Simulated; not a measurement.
# Mg_i (8-fold void) (+2) in a 54-atom cell of MgO (Fm-3m), part 2 of 2

How does the lattice of MgO (Fm-3m) respond to Mg_i (8-fold void) at charge +2, and which states lie at the filling edge? The model is a cell of 54 host atoms with 1 Mg put in.

Plane-wave PAW DFT, r2SCAN; relaxation and single points of a defect supercell at fixed charge in a uniform background.

So far: The structure; Relaxing the atoms, r2SCAN.

**3. Single point**

Level of this step: plane-wave PAW DFT, r2SCAN; single point of a charged defect supercell on the structure relaxed with r2SCAN.

The relaxed structure is kept and the sampling changed to a 2×2×2 shifted mesh. This run also reports how far each state near the gap is spread.

The sampling is now a 2×2×2 shifted mesh.

File qp2.point/input.yaml:

```yaml
crystal:
  checkpoint: "../qp2.relax.run"
  host: checkpoint
total_charge: 2
basis:
  ecutwfc: 500
  xc_grid: 2
hamiltonian:
  xc: r2scan
kpoints:
  mp_grid: { grid: [2, 2, 2], shift: [0.5, 0.5, 0.5] }
scf:
  occupations: { method: fermi_dirac, width: 0.01 }
  max_iter: 60
output:
  forces: true
  eigenvalues: true
  charged_corrections:
    epsilon: 3.23
    static_epsilon: 10.09
    defect_position: [0.25, 0.25, 0.916667]
  eigenstates: { localisation: true }
  populations: true
  band_densities: [{ bands: [v1, v1] }, { bands: [c1, c1] }]
  write_density: true
  write_potential: true
  volumetric_format: npy
checkpoint:
  read: "../qp2.relax.run"
  write: "../qp2.point.run"
  compress: false
  write_wavefunctions: false
  write_every: 100000
```

Launch:

```
$ dft run input.yaml --threads 4 --pin off --max-ram 7536MiB --backend cpu --events-out ev --progress --plain --runs-dir out
```

Numbers of over 12 decimals in the logs are rounded to 6 here.

What it wrote:

```text
[...]
crystal.checkpoint: the structure is that of <dir>, a `relax` run, at its step 7: its result, under r2scan at a charge of 2 e; 55 atoms read, 0 with a starting moment; crystal.structure_sha256 for this input is
[...]
Crystal: 55 atoms, lattice volume = 501.666 Å³
Basis set: ecut = 500 eV, 12675 PW (Γ), exchange–correlation on 144×144×144 points (8 copies of the dense FFT grid, shifted against one another)
Bands: 275, of which v1, the nominal top of the filled ones, is band 220 counted from 1 (219 counted from 0)
Symmetry: 1 space group operations
[...]
k-points: 4 of 8 (time reversal used)
[...]
SCF iter   6: F=-69397.429255 eV  HF=-69397.429255 eV  |F-HF|=2.42e-8  |Δ(HF+E_count)|=   4.94e-7  Δρ=4.78e-6  dr2=5.65e-8  dr2_τ=1.16e-8  ethr=2.27e-11  ⟨swp⟩=9.0  Hψ=7348  notcnv=0
SCF 1 converged in 6 iterations: F = -69397.429255 eV  dr2 = 5.65e-8
[...]
SCF converged after 6 iterations
Free energy (F): -69397.429255 eV
[...]
Internal energy: -69397.429255 eV  (E = F + TS)
E sigma→0 (E₀):  -69397.429255 eV
Fermi energy:    11.028841 eV
[...]
--- Forces (eV/Å), atoms counted from 1 ---
  atom   1  Mg     0.00197476     0.00105901     0.00602791
  atom   2  O      0.02501466     0.02621341    -0.02550326
  [... 3 atoms left out ...]
  atom   6  O     -0.00379212    -0.00414701    -0.00328457
  atom   7  Mg     0.00437076     0.00957237     0.01071298
  [... 3 atoms left out ...]
  atom  11  Mg     0.00284313     0.00676141     0.00229276
  atom  12  O      0.03463426    -0.03620527     0.03445704
  [... 6 atoms left out ...]
  atom  19  Mg     0.00566707     0.00616719     0.00398115
  [... 4 atoms left out ...]
  atom  24  O     -0.02191935     0.02168081     0.02003721
  atom  25  Mg    -0.01720554    -0.02181376    -0.01770613
  [... 3 atoms left out ...]
  atom  29  Mg     0.01016296     0.00730291     0.00547607
  [... 25 atoms left out ...]
  atom  55  Mg    -0.03285330    -0.01068139    -0.02582247
  max |Σ_I F_I| component: 1.59e-2 eV/Å
--- Charged-cell corrections in eV (Makov–Payne, q = +2.000 e, ε = 3.230 of the electrons, 10.090 with the ions) ---
[...]
E_corr1          = +3.241013  (monopole, q²α_M/2εL)
  F Makov-Payne    = n/a  (the rows are of the electrons' constant alone; dft place-levels tells what screens the charge)
[...]
--- Band table (eV) ---
[...]
[... further k-points left out ...]
--- Löwdin populations: 55 sites ---
  site symbol       q [e]
     0     Mg      8.4298
     1      O      7.3980
  [... 3 atoms left out ...]
     5      O      7.3976
     6     Mg      8.4413
  [... 3 atoms left out ...]
    10     Mg      8.4298
    11      O      7.3981
  [... 6 atoms left out ...]
    18     Mg      8.4413
  [... 4 atoms left out ...]
    23      O      7.3980
    24     Mg      8.4414
  [... 3 atoms left out ...]
    28     Mg      8.4413
  [... 25 atoms left out ...]
    54     Mg      8.4402
  spilling = 0.008577 (of n_electrons = 440.000000)
--- Band densities, each state counted as filled ---
  window                                       electrons  max residual (eV)  cut levels
  bands: [v1, v1]                               2.000000             1.5e-9           1
  bands: [c1, c1]                               2.000000             8.6e-5           0
```

Run time: 49 s. Hardware: 4 threads of Arm Neoverse V2, shared host; peak memory 3.5 GiB; 3.2 min of CPU time.

Under r2SCAN at a 2×2×2 shifted mesh the largest force component on this structure is 0.04 eV/Å.

States next to the filling edge at the first k-point, on the run's own zero (eigenstates.tsv). The participation number counts the atoms that a state is spread over, of 55; bands count from 0.

```csv
spin,band,energy (eV),occupation,participation,largest share on,share
both,214,7.597,2.00,15.3,O4,0.10
both,215,7.679,2.00,14.4,O52,0.17
both,216,7.726,2.00,22.4,O40,0.10
both,217,7.726,2.00,22.4,O16,0.10
both,218,8.027,2.00,20.8,O46,0.10
both,219,8.027,2.00,20.8,O34,0.09
both,220,14.024,0.00,48.9,O2,0.03
both,221,15.903,0.00,43.3,Mg25,0.05
both,222,16.524,0.00,41.5,O6,0.07
both,223,16.599,0.00,29.6,Mg7,0.08
both,224,16.601,0.00,29.6,Mg19,0.08
```

Under r2SCAN at the first k-point of a 2×2×2 shifted mesh, the highest filled state is spread over 21 of 55 atoms, and the lowest empty one, 6.00 eV above it, is spread over 49 of 55 atoms.

Valence electrons by atom (Löwdin), nearest atoms first, with the excess over far atoms of the same element, which can also hold differences between inequivalent host sites (the log counts sites from 0):

```csv
atom,distance from the centre (Å),electrons,excess
Mg55,0.01,8.440,0.009
O6,1.82,7.398,-0.016
O12,1.83,7.398,-0.015
O2,1.83,7.398,-0.015
O24,1.84,7.398,-0.015
Mg7,2.22,8.441,0.010
Mg29,2.22,8.441,0.010
Mg19,2.22,8.441,0.010
```

Smooth density of the highest filled band in the ac plane at fractional y = 0.250, through the centre, with atoms of Mg within 0.45 Å of it.

Ten steps, logarithmic in the rise over the least value, from '0' (0.000 Å⁻³) to '9' (0.057 Å⁻³), each cell a mean:
```
0000000000000000012100000
0110000001100000134310000
0121000001210000145641000
0133100001332000146885200
0134310001244210136898520
0013321000134310024799741
0001211000012210002467652
0000000000000000000134432
2220000000000000111101111
3543000012210000134310001
4676300013431000246641001
4799620013564100147885101
3689852003576310136997410
1468864201356421024788631
0135654210133321002466531
0012333200001110000133331
0000011001100000000001110
0110000012220000012100000
0221000013442000023320000
0233100013554100024542000
0134310002466420014675200
0023321000245531012566410
0001221000023432001244320
0000010000001221000012210
```
Columns run along a (8.9 Å), rows up along c (8.9 Å). Atoms in or near the plane, at fractional coordinates: Mg at (0.25, 0.92).

Smooth density of the lowest empty band in the ac plane at fractional y = 0.250, through the centre, with atoms of Mg within 0.45 Å of it.

Values in units of 1e-2 Å⁻³, 13 rows by 16 columns, each cell a mean:
```
1.1 1.5 1.3 0.7 1.0 1.5 1.4 1.0 0.8 0.6 0.4 0.1 0.2 0.4 0.6 0.9
0.5 0.2 0.4 0.3 0.8 0.4 0.2 0.5 0.4 0.7 0.5 0.1 0.1 0.1 0.4 0.7
0.5 0.3 1.1 0.4 1.2 1.6 0.5 1.1 0.4 0.4 0.5 0.2 0.2 0.3 0.1 0.5
0.3 0.4 0.3 0.2 1.0 2.0 1.5 0.5 0.2 0.3 0.4 0.2 0.1 0.1 0.1 0.2
0.2 0.3 0.6 0.7 0.9 0.9 0.7 0.8 0.7 0.6 0.5 0.2 0.2 0.2 0.2 0.2
0.1 0.1 0.2 0.5 0.6 0.4 0.1 0.2 0.4 0.6 0.4 0.1 0.1 0.1 0.2 0.2
0.1 0.1 0.4 0.1 0.3 0.3 0.1 0.5 0.2 0.2 0.3 0.1 0.3 0.2 0.1 0.2
0.2 0.1 0.2 0.1 0.1 0.2 0.1 0.1 0.1 0.1 0.2 0.1 0.1 0.2 0.1 0.2
0.3 0.4 0.4 0.3 0.3 0.2 0.2 0.3 0.3 0.3 0.2 0.2 0.2 0.2 0.3 0.4
0.5 0.3 0.5 0.7 0.6 0.3 0.1 0.2 0.4 0.4 0.3 0.2 0.1 0.3 0.5 0.6
0.5 0.2 0.5 0.4 0.9 0.5 0.1 0.3 0.2 0.3 0.3 0.1 0.2 0.2 0.3 0.8
1.1 0.5 1.0 0.4 0.9 1.0 0.2 0.4 0.2 0.1 0.3 0.2 0.2 0.4 0.1 0.6
1.5 2.0 0.7 0.2 1.3 2.1 1.1 0.5 0.2 0.2 0.2 0.2 0.2 0.2 0.2 0.6
```
Columns run along a (8.9 Å), rows up along c (8.9 Å). Atoms in or near the plane, at fractional coordinates: Mg at (0.25, 0.92).

Valence density in the ac plane at fractional y = 0.250, through the centre, with atoms of Mg within 0.45 Å of it. It is the smooth field of the valence electrons, not physical close to the nuclei.

Ten steps, logarithmic in the rise over the least value, from '_' (0 e/Å³) to '@' (24 e/Å³), each cell a mean:
```
________--####==__________________..::..__________
__......--%%@@%%--......____________....__________
__..::::::**%%%%++..::::..________..::::::..______
__::--==--::==++--::------::______..::----::..____
__..--====::........::====--..______::--==--::____
....::----::..______..::----::........::----::....
--::....::::..________..::::....::--::....::....::
----..____________..____________::----..________..
..::..____________::..____________..::..__________
__......__________......____________....__________
__..::::..________..::::..________..::::::..______
__::--==--..______..------::______..::----::..____
__..--====::..____..::====--..____..::--==--::____
....::----::..........------::........::----::....
--::....::::....----....::::....----::..::::....::
----..________..--==::__________::==--..________..
......____________::..____________..::..__________
__......__________......____________....__________
__..::::..________..::::::..______..::::::..______
__::--==--..______..--==--::______..::----::..____
__..--====::..____..::====--..______::--==--::..__
__..::----::..____....::----::........::----::....
..__....::::..____......::::....----::....::....::
..______..::::____....__________::==--..________..
```
Columns run along a (8.9 Å), rows up along c (8.9 Å). Atoms in or near the plane, at fractional coordinates: Mg at (0.25, 0.92).

From the caveats of place-levels on the r2SCAN run of this state at a 2×2×2 shifted mesh, each cut to its opening words:

- charge +2: it parts from the run at its places by a charge that spreads by about 2.1 Å along one vector (1.3 Å or more is wide), by its potential at epsilon 3.23, taken [...]
- charge +2: its alignment with the host at atomic sites is doubtful: the mean over the far sites moves by -0.1089 eV from their farther parts to their nearer, more than [...]
- charge +2: its displacements don't fall off away from the defect: farther atoms stand 0.016 Å off the host's places

**4. Outcome**

```json
{
  "charge": "+2",
  "total moment": "none, the run has no spin polarisation",
  "energy gained in the first finished relaxation of this state as set up": "9.51 eV, from the start as set up",
  "largest displacement from the places given at the start": "0.41 Å",
  "neighbours of Mg55": "O 1.83, O 1.83, O 1.83, O 1.83, Mg 2.22, Mg 2.22, Mg 2.22, Mg 2.22 Å",
  "highest filled state at the first k-point": "spread over 21 of 55 atoms",
  "lowest empty state at the first k-point": "6.00 eV above it, spread over 49 of 55 atoms"
}
```

**Reading.** At charge +2 the cell relaxes by 9.51 eV from its start (a figure that depends in part on that start) in its first finished relaxation; after the last one (r2SCAN) atoms stand up to 0.41 Å from the places given at the start; at the first k-point the highest filled state is spread over 21 of 55 atoms and the lowest empty one lies 6.00 eV above it. place-levels (r2SCAN) holds charge +2 at 0 μB, and puts (+2/+1) at 5.68 eV above the valence top, with a gap of 5.68 eV. The energy fell by 9.509 eV from the randomly displaced start; against the sites as typed, Mg25 ends farthest off, by 0.41 Å, once the mean shift is taken out. Against a neutral run at the same places, place-levels reads the difference in charge as wide (2.06 Å where it is widest against the cell, wide from 1.26 Å); the carrier so read can be that of either run. What this leaves open: the images are only 8.9 Å apart; r2SCAN makes the gap too small and tends to spread out bound carriers.

[Logs are printed without paths, hosts, clocks, repeated set-up lines and the standing remarks that a program may print on its own settings, such as how far it seeks lower states.]

[Hosts, paths, dates, database ids (printed as entryN), source tags and the programs' standing remarks are cut or masked in the printed files.]

[A defect's name tells the site on which it was built; relaxed atoms can leave that site.]

[For some hosts the program warned that the k-mesh of the response run may be too coarse for force constants and the static dielectric constant; such warnings are not shown here.]
